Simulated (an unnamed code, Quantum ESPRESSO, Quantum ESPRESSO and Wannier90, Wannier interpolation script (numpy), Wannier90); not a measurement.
# Berry curvature and Hall response of FePt

Aim: the intrinsic anomalous Hall and Nernst conductivities of FePt, and how far they are converged.

Main program and level: Quantum ESPRESSO and Wannier90; PBEsol, plane waves, spinors with spin–orbit coupling; Wannier interpolation.

**What experiment says.** Anomalous Hall conductivity: 1267 S/cm in size; the part that does not scale with the conductivity (intrinsic and side jump) in epitaxial L1₀ films, from K. M. Seemann et al., arXiv:0811.1258 (2008).

### 1. Starting point

It takes space group P4/mmm (No. 123, tetragonal). Conventional cell: a = 2.724 Å, b = 2.724 Å, c = 3.720 Å, α = 90.00°, β = 90.00°, γ = 90.00°. Nearest to Fe lie 8 Pt at 2.68 Å and 4 Fe at 2.72 Å. Pt has 8 Fe at 2.68 Å and 4 Pt at 2.72 Å nearest. Farther neighbours are not listed.

The cell is taken from the Crystallography Open Database. 

### 2. The state with spin–orbit coupling

Anomalous and spin Hall currents need spin–orbit coupling here, so the states are spinors from the start. The run fixes the density and the energy scale for the windows of the Wannier step. With the coupling on, the direction of the moments lowers the symmetry and decides which components may be finite.

Starting order: parallel moments, majority spin along (0.00, 0.00, 1.00).

The input, scf.in:

```
&control
  calculation = 'scf', prefix = 'w', outdir = './tmp', pseudo_dir = './pseudo'
/
&system
  ibrav = 0, nat = 2, ntyp = 2
  ecutwfc = 77
  occupations = 'smearing', smearing = 'fd', degauss = 0.003675
  nbnd = 55
  noncolin = .true., lspinorb = .true.
  starting_magnetization(1) = 0.262, angle1(1) = 0.0000, angle2(1) = 0.0000
/
&electrons
  conv_thr = 1e-09, mixing_beta = 0.4, mixing_mode = 'plain', electron_maxstep = 100
/
CELL_PARAMETERS angstrom
 2.72350000 0.00000000 0.00000000
 0.00000000 2.72350000 0.00000000
 0.00000000 0.00000000 3.72000000
ATOMIC_SPECIES
 Fe 1.0 Fe.upf
 Pt 1.0 Pt.upf
ATOMIC_POSITIONS crystal
 Fe 0.00000000 0.00000000 0.00000000
 Pt 0.50000000 0.50000000 0.50000000
K_POINTS automatic
 8 8 6 0 0 0
```

The run is started by

```
> OMP_NUM_THREADS=1 mpirun -n 4 pw.x -nk 4 -in scf.in > scf.out
```

The program printed:

```text
[excerpt: banner, timings and solver notes left out]
Program PWSCF v.7.5 starts
     bravais-lattice index     =            0
     lattice parameter (alat)  =       5.1467  a.u.
     unit-cell volume          =     186.2063 (a.u.)^3
     number of atoms/cell      =            2
     number of atomic types    =            2
     number of electrons       =        34.00
     number of Kohn-Sham states=           55
     kinetic-energy cutoff     =      77.0000  Ry
     charge density cutoff     =     308.0000  Ry
     scf convergence threshold =      1.0E-09
     mixing beta               =       0.4000
     number of iterations used =            8  plain     mixing
     Exchange-correlation= PBESOL
                           (   1   4  10   8   0   0   0)
     Noncollinear calculation with spin-orbit
     celldm(1)=   5.146669  celldm(2)=   0.000000  celldm(3)=   0.000000
     celldm(4)=   0.000000  celldm(5)=   0.000000  celldm(6)=   0.000000
     crystal axes: (cart. coord. in units of alat)
               a(1) = (   1.000000   0.000000   0.000000 )
               a(2) = (   0.000000   1.000000   0.000000 )
               a(3) = (   0.000000   0.000000   1.365889 )
     reciprocal axes: (cart. coord. in units 2 pi/alat)
               b(1) = (  1.000000  0.000000  0.000000 )
               b(2) = (  0.000000  1.000000  0.000000 )
               b(3) = (  0.000000  0.000000  0.732124 )
     PseudoPot. # 1 for Fe read from file:
     ./pseudo/Fe.upf
     Pseudo is Norm-conserving + core correction, Zval = 16.0
     Generated using ONCVPSP code by D. R. Hamann
     PseudoPot. # 2 for Pt read from file:
     ./pseudo/Pt.upf
     Pseudo is Norm-conserving + core correction, Zval = 18.0
     Generated using ONCVPSP code by D. R. Hamann
     atomic species   valence    mass     pseudopotential
     Fe               16.00     1.00000     Fe( 1.00)
     Pt               18.00     1.00000     Pt( 1.00)
     16 Sym. Ops., with inversion, found
   Cartesian axes
     site n.     atom                  positions (alat units)
         1        Fe     tau(   1) = (   0.0000000   0.0000000   0.0000000  )
         2        Pt     tau(   2) = (   0.5000000   0.5000000   0.6829447  )
     number of k points=    60  Fermi-Dirac smearing, width (Ry)=  0.0037
                       cart. coord. in units 2pi/alat
        k(    1) = (   0.0000000   0.0000000   0.0000000), wk =   0.0026042
        k(    2) = (   0.0000000   0.0000000   0.1220206), wk =   0.0052083
[... cut ...]
    18.7250  18.8722  19.0335  19.3625  19.7378  20.4712  20.8045  21.1927
    21.4182  21.4948  22.1313  22.4156  22.8871  23.7434  23.8832  24.5248
    28.0840  28.9367  29.4964  30.4183  31.3185  31.5262  32.0866  32.5173
    32.6773  32.7890  33.0914  33.1883  41.7667  42.0740  42.3035
          k =-0.5000-0.5000 0.2440 (  2116 PWs)   bands (ev):
   -78.0170 -77.7670 -67.9733 -64.7975 -43.2923 -43.1971 -34.8761 -34.5478
   -33.7192 -31.3196 -30.8486 -30.4666 -28.5237 -28.2482 -28.2214 -28.1403
    14.0756  14.3268  15.0058  15.3607  15.4269  15.8292  15.9277  17.2019
    17.4543  17.6904  18.4027  19.1480  19.3524  19.5104  19.7621  20.4286
    21.1162  21.4015  21.6952  22.4172  24.9539  25.8629  26.0073  26.7610
    28.2108  28.4921  28.9130  29.5185  29.9990  30.0596  30.8432  30.8689
    31.0547  31.2621  32.6018  33.0938  42.8764  43.0912  43.2510
          k =-0.5000-0.5000-0.3661 (  2128 PWs)   bands (ev):
   -78.0170 -77.7670 -67.9734 -64.7976 -43.2924 -43.1973 -34.8756 -34.5487
   -33.7192 -31.3184 -30.8498 -30.4661 -28.5245 -28.2507 -28.2229 -28.1424
    14.3080  14.4856  15.3183  15.5248  15.8340  16.0323  16.2569  16.7914
    16.9542  18.1151  18.5505  18.8296  19.0025  19.0857  19.3511  19.3736
    21.1088  21.3651  21.4850  22.4171  26.3220  27.0976  27.9663  28.1315
    28.7416  28.7452  28.8084  29.0247  29.0522  29.1897  29.2104  29.4227
    29.4869  30.1177  32.7315  33.1898  43.6628  43.8003  43.9917
     the Fermi energy is    20.5022 ev
!    total energy              =    -511.99044033 Ry
     estimated scf accuracy    <          2.2E-11 Ry
     smearing contrib. (-TS)   =      -0.00074776 Ry
     internal energy E=F+TS    =    -511.98969257 Ry
     The total energy is F=E-TS. E is the sum of the following terms:
     one-electron contribution =    -162.79560243 Ry
     hartree contribution      =     102.45199410 Ry
     xc contribution           =     -82.67006854 Ry
     ewald contribution        =    -368.97601571 Ry
     total magnetization       =    -0.00     0.00     3.34 Bohr mag/cell
     absolute magnetization    =     3.49 Bohr mag/cell
     convergence has been achieved in  13 iterations
     XML data file, charge density, pseudopotentials, collected wavefunctions
     Called by init_run:
     Called by electrons:
     Called by c_bands:
     Called by *egterg:
     Called by h_psi:
                                        0.00s GPU  (     690 calls)
     General routines
     Parallel routines
=------------------------------------------------------------------------------=
   JOB DONE.
=------------------------------------------------------------------------------=
=------------------------------------------------------------------------------=
   JOB DONE.
=------------------------------------------------------------------------------=
```

The job ended after 2.1 min (4 MPI ranks of Arm Neoverse N1, shared host).

Read from the output:

* Fermi energy: 20.50 eV
* magnetization: 0, 0, 3.34 μB
* absolute magnetization: 3.49 μB

Spin moment in the sphere by atom:

| atom | x (μB) | y (μB) | z (μB) | size |
| --- | --- | --- | --- | --- |
| Fe1 | 0.00 | 0.00 | 3.00 | 3.00 |
| Pt2 | 0.00 | 0.00 | 0.39 | 0.39 |

The run ends ferromagnetic, in the typed pattern.

### 3. Reference path

A path that lies mostly off the mesh serves as the test of the interpolation.

The input, bands.in:

```
&control
  calculation = 'bands', prefix = 'w', outdir = './tmp', pseudo_dir = './pseudo', verbosity = 'low'
/
&system
  ibrav = 0, nat = 2, ntyp = 2
  ecutwfc = 77
  occupations = 'smearing', smearing = 'fd', degauss = 0.003675
  nbnd = 55
  noncolin = .true., lspinorb = .true.
  starting_magnetization(1) = 0.262, angle1(1) = 0.0000, angle2(1) = 0.0000
/
&electrons
  conv_thr = 1e-09, mixing_beta = 0.4, mixing_mode = 'plain', electron_maxstep = 100, diago_full_acc = .true.
/
CELL_PARAMETERS angstrom
 2.72350000 0.00000000 0.00000000
 0.00000000 2.72350000 0.00000000
 0.00000000 0.00000000 3.72000000
ATOMIC_SPECIES
 Fe 1.0 Fe.upf
 Pt 1.0 Pt.upf
ATOMIC_POSITIONS crystal
 Fe 0.00000000 0.00000000 0.00000000
 Pt 0.50000000 0.50000000 0.50000000
K_POINTS crystal_b
6
 0.00000000 0.00000000 0.00000000 10
 0.00000000 0.50000000 0.00000000 10
 0.50000000 0.50000000 0.00000000 10
 0.00000000 0.00000000 0.00000000 10
 0.00000000 0.00000000 0.50000000 10
 0.00000000 0.50000000 0.50000000 10
```

The run is started by

```
> OMP_NUM_THREADS=1 mpirun -n 4 pw.x -nk 4 -in bands.in > bands.out
```

The program printed:

```text
[excerpt: banner, timings and solver notes left out]
[banner, memory and clock lines left out]
     bravais-lattice index     =            0
     lattice parameter (alat)  =       5.1467  a.u.
     unit-cell volume          =     186.2063 (a.u.)^3
     number of atoms/cell      =            2
     number of atomic types    =            2
     number of electrons       =        34.00
     number of Kohn-Sham states=           55
     kinetic-energy cutoff     =      77.0000  Ry
     charge density cutoff     =     308.0000  Ry
     Exchange-correlation= PBESOL
[...]
-78.0314 -77.7815 -67.9822 -64.8074 -43.2507 -43.1573 -34.8404 -34.5573
   -33.6742 -31.2804 -30.8642 -30.4159 -28.3993 -28.2759 -28.0521 -27.9787
    13.8477  13.8695  14.2633  14.4166  16.5297  16.8064  16.9446  17.3478
    17.5844  17.7924  18.3577  19.2429  19.4652  19.4793  19.5440  20.0576
    20.0753  20.2854  20.2906  20.3038  21.4764  22.1864  22.2289  22.2425
    25.1973  26.2575  27.3386  28.2481  36.4289  36.4489  36.7303  36.7864
    38.8940  39.5180  39.6739  40.0113  41.7425  41.7735  43.3359
     XML data file, pseudopotentials, collected wavefunctions
                                        0.00s GPU  (     503 calls)
                                        0.00s GPU  (     503 calls)
```

Run time: 62 s. Hardware: 4 MPI ranks; 4.1 min of CPU time.

### 4. States on the Wannier mesh

This interface needs every point of a uniform mesh, without symmetry, and many empty states for the outer window.

The input, nscf.in:

```
&control
  calculation = 'nscf', prefix = 'w', outdir = './tmp', pseudo_dir = './pseudo', verbosity = 'low'
/
&system
  ibrav = 0, nat = 2, ntyp = 2
  ecutwfc = 77
  occupations = 'smearing', smearing = 'fd', degauss = 0.003675
  nbnd = 90
  noncolin = .true., lspinorb = .true.
  starting_magnetization(1) = 0.262, angle1(1) = 0.0000, angle2(1) = 0.0000
  nosym = .true., noinv = .true.
/
&electrons
  conv_thr = 1e-09, mixing_beta = 0.4, mixing_mode = 'plain', electron_maxstep = 100, diago_full_acc = .true.
/
CELL_PARAMETERS angstrom
 2.72350000 0.00000000 0.00000000
 0.00000000 2.72350000 0.00000000
 0.00000000 0.00000000 3.72000000
ATOMIC_SPECIES
 Fe 1.0 Fe.upf
 Pt 1.0 Pt.upf
ATOMIC_POSITIONS crystal
 Fe 0.00000000 0.00000000 0.00000000
 Pt 0.50000000 0.50000000 0.50000000
K_POINTS crystal
100
 0.0000000000 0.0000000000 0.0000000000 0.01000000
 0.0000000000 0.0000000000 0.2500000000 0.01000000
 0.0000000000 0.0000000000 0.5000000000 0.01000000
 ... (the rest of the uniform mesh)
```

The run is started by

```
> OMP_NUM_THREADS=1 mpirun -n 4 pw.x -nk 4 -in nscf.in > nscf.out
```

The program printed:

```text
[excerpt: banner, timings and solver notes left out]
[banner, memory and clock lines left out]
     bravais-lattice index     =            0
     lattice parameter (alat)  =       5.1467  a.u.
     unit-cell volume          =     186.2063 (a.u.)^3
     number of atoms/cell      =            2
     number of atomic types    =            2
     number of electrons       =        34.00
     number of Kohn-Sham states=           90
     kinetic-energy cutoff     =      77.0000  Ry
     charge density cutoff     =     308.0000  Ry
[...]
new r_m :   0.4055 (alat units)  2.0870 (a.u.) for type    2
     The potential is recalculated from file :
     ./tmp/w.save/charge-density
     Starting wfcs are   40 randomized atomic wfcs +   50 random wfcs
     Band Structure Calculation
     End of band structure calculation
     Number of k-points >= 100: set verbosity='high' to print the bands.
     the Fermi energy is    20.5252 ev
     (compare with:    20.5022 eV, computed in scf)
     XML data file, pseudopotentials, collected wavefunctions
                                        0.00s GPU  (     863 calls)
                                        0.00s GPU  (     863 calls)
```

Elapsed: 4.1 min, on 4 MPI ranks.

### 5. The interface to Wannier90

Overlaps between neighbouring points give spreads and the position operator; the spin matrices serve the spin current.

The input, pw2wan.in:

```
&inputpp
  outdir = './tmp', prefix = 'w', seedname = 'w'
  write_mmn = .true., write_amn = .true., write_spn = .true., spn_formatted = .true.
/
```

The run is started by

```
> OMP_NUM_THREADS=1 mpirun -n 4 pw2wannier90.x -in pw2wan.in > pw2wannier90.out
```

The program printed:

```text
[excerpt: banner, timings and solver notes left out]
[banner, memory and clock lines left out]
     Reading nscf_save data
     ./tmp/w.save/
     IMPORTANT: XC functional enforced from input :
     Exchange-correlation= PBESOL
                           (   1   4  10   8   0   0   0)
     Any further DFT definition will be discarded
     Please, verify this is what you really want
     Reading collected, re-writing distributed wavefunctions
      Spin CASE ( non-collinear )
  Wannier mode is: standalone
  -----------------
  *** Reading nnkp
  -----------------
[...]
0.000000    0.000000    0.000000  1  1  1    1.000000
[... cut ...]
  *** Compute  A projections
  Number of local k points =      100
  AMN calculated
  ---------------
  *** Compute  M
  ---------------
  Number of local k points =      100
  MMN calculated
  ------------------
  *** Compute  Spin
  ------------------
  Number of local k points =      100
  SPIN calculated
  *** Orbital terms are not computed
  *** SHC terms are not computed
  ----------------
  *** Write bands
  ----------------
  *** Plot info is not printed
  *** Parity info is not printed
  ------------
  *** Stop pp
  ------------
     Internal routines:
     Internal routines:
```

Run time: 50 s. Hardware: 4 MPI ranks.

### 6. Wannier90

Wannier90 first disentangles the subspace, then fixes the gauge.

The input, w.win:

```
num_wann = 36
num_bands = 74
exclude_bands = 1-16
dis_win_max = 65.2
dis_froz_max = 23.5
dis_num_iter = 200
dis_conv_tol = 1e-7
dis_mix_ratio = 0.8
num_iter = 200
conv_tol = 1e-6
conv_window = 4
num_print_cycles = 50
guiding_centres = true
spinors = true
spn_formatted = true
write_u_matrices = true
begin projections
f=0.000000,0.000000,0.000000:s;p;d
f=0.500000,0.500000,0.500000:s;p;d
end projections
begin unit_cell_cart
ang
 2.72350000 0.00000000 0.00000000
 0.00000000 2.72350000 0.00000000
 0.00000000 0.00000000 3.72000000
end unit_cell_cart
begin atoms_frac
Fe 0.00000000 0.00000000 0.00000000
Pt 0.50000000 0.50000000 0.50000000
end atoms_frac
mp_grid = 5 5 4
begin kpoints
 0.0000000000 0.0000000000 0.0000000000
 0.0000000000 0.0000000000 0.2500000000
 0.0000000000 0.0000000000 0.5000000000
 ... (the rest of the uniform mesh)
end kpoints
```

The run is started by

```
> OMP_NUM_THREADS=1 mpirun -n 4 wannier90.x w > wannier90.out
```

The program printed:

```text
[excerpt: banners, tables of k-points and intermediate centres left out]
                                    SYSTEM
                                    ------
                              Lattice Vectors (Ang)
                    a_1     2.723500   0.000000   0.000000
                    a_2     0.000000   2.723500   0.000000
                    a_3     0.000000   0.000000   3.720000
                   Unit Cell Volume:      27.59292  (Ang^3)
                        Reciprocal-Space Vectors (Ang^-1)
                    b_1     2.307026   0.000000   0.000000
                    b_2     0.000000   2.307026   0.000000
                    b_3     0.000000   0.000000   1.689028
 *----------------------------------------------------------------------------*
 |   Site       Fractional Coordinate          Cartesian Coordinate (Ang)     |
 +----------------------------------------------------------------------------+
 | fe   1   0.00000   0.00000   0.00000   |    0.00000   0.00000   0.00000    |
 | pt   1   0.50000   0.50000   0.50000   |    1.36175   1.36175   1.86000    |
 *----------------------------------------------------------------------------*
                                ------------
                                K-POINT GRID
                                ------------
             Grid size =  5 x  5 x  4      Total points =  100
 *---------------------------------- MAIN ------------------------------------*
 |  Number of Wannier Functions               :                36             |
 |  Number of Objective Wannier Functions     :                36             |
 |  Number of input Bloch states              :                74             |
[... cut ...]
  WF centre and spread    4  (  0.028699, -0.013051,  0.602380 )     0.89827366
  WF centre and spread    5  (  0.607195,  0.021831,  0.001128 )     0.85848489
  WF centre and spread    6  ( -0.620181, -0.000638,  0.010927 )     0.86556194
  WF centre and spread    7  ( -0.011826, -0.595508,  0.000341 )     0.84782164
  WF centre and spread    8  (  0.020524,  0.626201,  0.004655 )     0.86972546
  WF centre and spread    9  (  0.002261, -0.006520, -0.558146 )     0.87055540
  WF centre and spread   10  ( -0.016548,  0.006129, -0.594058 )     0.89114845
  WF centre and spread   11  (  0.004469,  0.000011,  0.003154 )     0.44959478
  WF centre and spread   12  ( -0.006741,  0.000265,  0.012442 )     0.50747564
  WF centre and spread   13  (  0.000120, -0.001646,  0.007526 )     0.45003033
  WF centre and spread   14  (  0.000067,  0.004263,  0.002570 )     0.50613613
  WF centre and spread   15  ( -0.573312, -0.013723, -0.006393 )     0.83465972
  WF centre and spread   16  ( -0.016358, -0.607892, -0.008038 )     0.85906659
  WF centre and spread   17  (  0.029386, -0.002797, -0.000310 )     0.45697747
  WF centre and spread   18  ( -0.001186,  0.021967, -0.000367 )     0.52264922
  WF centre and spread   19  (  1.381774,  1.373874,  2.592853 )     0.99243925
  WF centre and spread   20  (  1.354891,  1.347338,  1.139268 )     0.99231661
  WF centre and spread   21  (  1.384004,  1.346648,  1.128549 )     0.99221867
  WF centre and spread   22  (  1.377720,  1.382317,  2.577626 )     0.99217018
  WF centre and spread   23  (  0.848711,  0.945760,  1.863681 )     0.99144081
  WF centre and spread   24  (  0.863603,  1.843253,  1.859198 )     1.00771787
  WF centre and spread   25  (  1.693495,  1.916034,  1.846172 )     0.99085888
  WF centre and spread   26  (  1.846873,  0.864381,  1.867557 )     1.00804063
  WF centre and spread   27  (  1.665897,  0.799954,  1.873635 )     0.99219135
  WF centre and spread   28  (  1.846626,  1.858952,  1.841351 )     1.00868391
  WF centre and spread   29  (  1.343090,  1.361808,  1.862632 )     0.81956054
  WF centre and spread   30  (  1.355524,  1.361626,  1.856096 )     0.81415526
  WF centre and spread   31  (  1.361729,  1.363166,  1.861656 )     0.81865848
  WF centre and spread   32  (  1.361705,  1.357388,  1.856471 )     0.81413402
  WF centre and spread   33  (  1.708730,  1.351583,  1.859342 )     0.91426886
  WF centre and spread   34  (  1.376874,  1.366530,  1.859869 )     0.78608456
  WF centre and spread   35  (  0.861724,  1.797000,  1.851549 )     0.99106779
  WF centre and spread   36  (  0.870686,  0.873675,  1.882474 )     1.00750761
  Sum of centres and spreads ( 24.504834, 24.511314, 33.480540 )    30.20800973
         Spreads (Ang^2)       Omega I      =    24.072577348
        ================       Omega D      =     0.006238139
                               Omega OD     =     6.129194241
    Final Spread (Ang^2)       Omega Total  =    30.208009728
 Writing checkpoint file w.chk... done
 *---------------------------------------------------------------------------*
 |                               PLOTTING                                    |
 *---------------------------------------------------------------------------*
 *===========================================================================*
 *===========================================================================*
 All done: wannier90 exiting
```

Numbers from this step:

```
gauge-invariant spread : 24.07 Å²
diagonal spread        : 0.006238 Å²
off-diagonal spread    : 6.129 Å²
total spread           : 30.21 Å²
```

(Part 1 of 3 ends here.)

[Logs and program files are shortened in this print: banners, set-up blocks, solver, clock and traceback lines can be left out without a mark of their own.]

[Logs are printed without paths, hosts, clocks, repeated set-up lines and the standing remarks that a program may print on its own settings, such as how far it seeks lower states.]

[Hosts, paths, dates, database ids (printed as entryN), source tags and the programs' standing remarks are cut or masked in the printed files.]

[Where a cell is said to come from a database of computed structures, the database is the Materials Project.]

[Lattice constants of own cells that a recipe calls measured were typed without a cited source.]
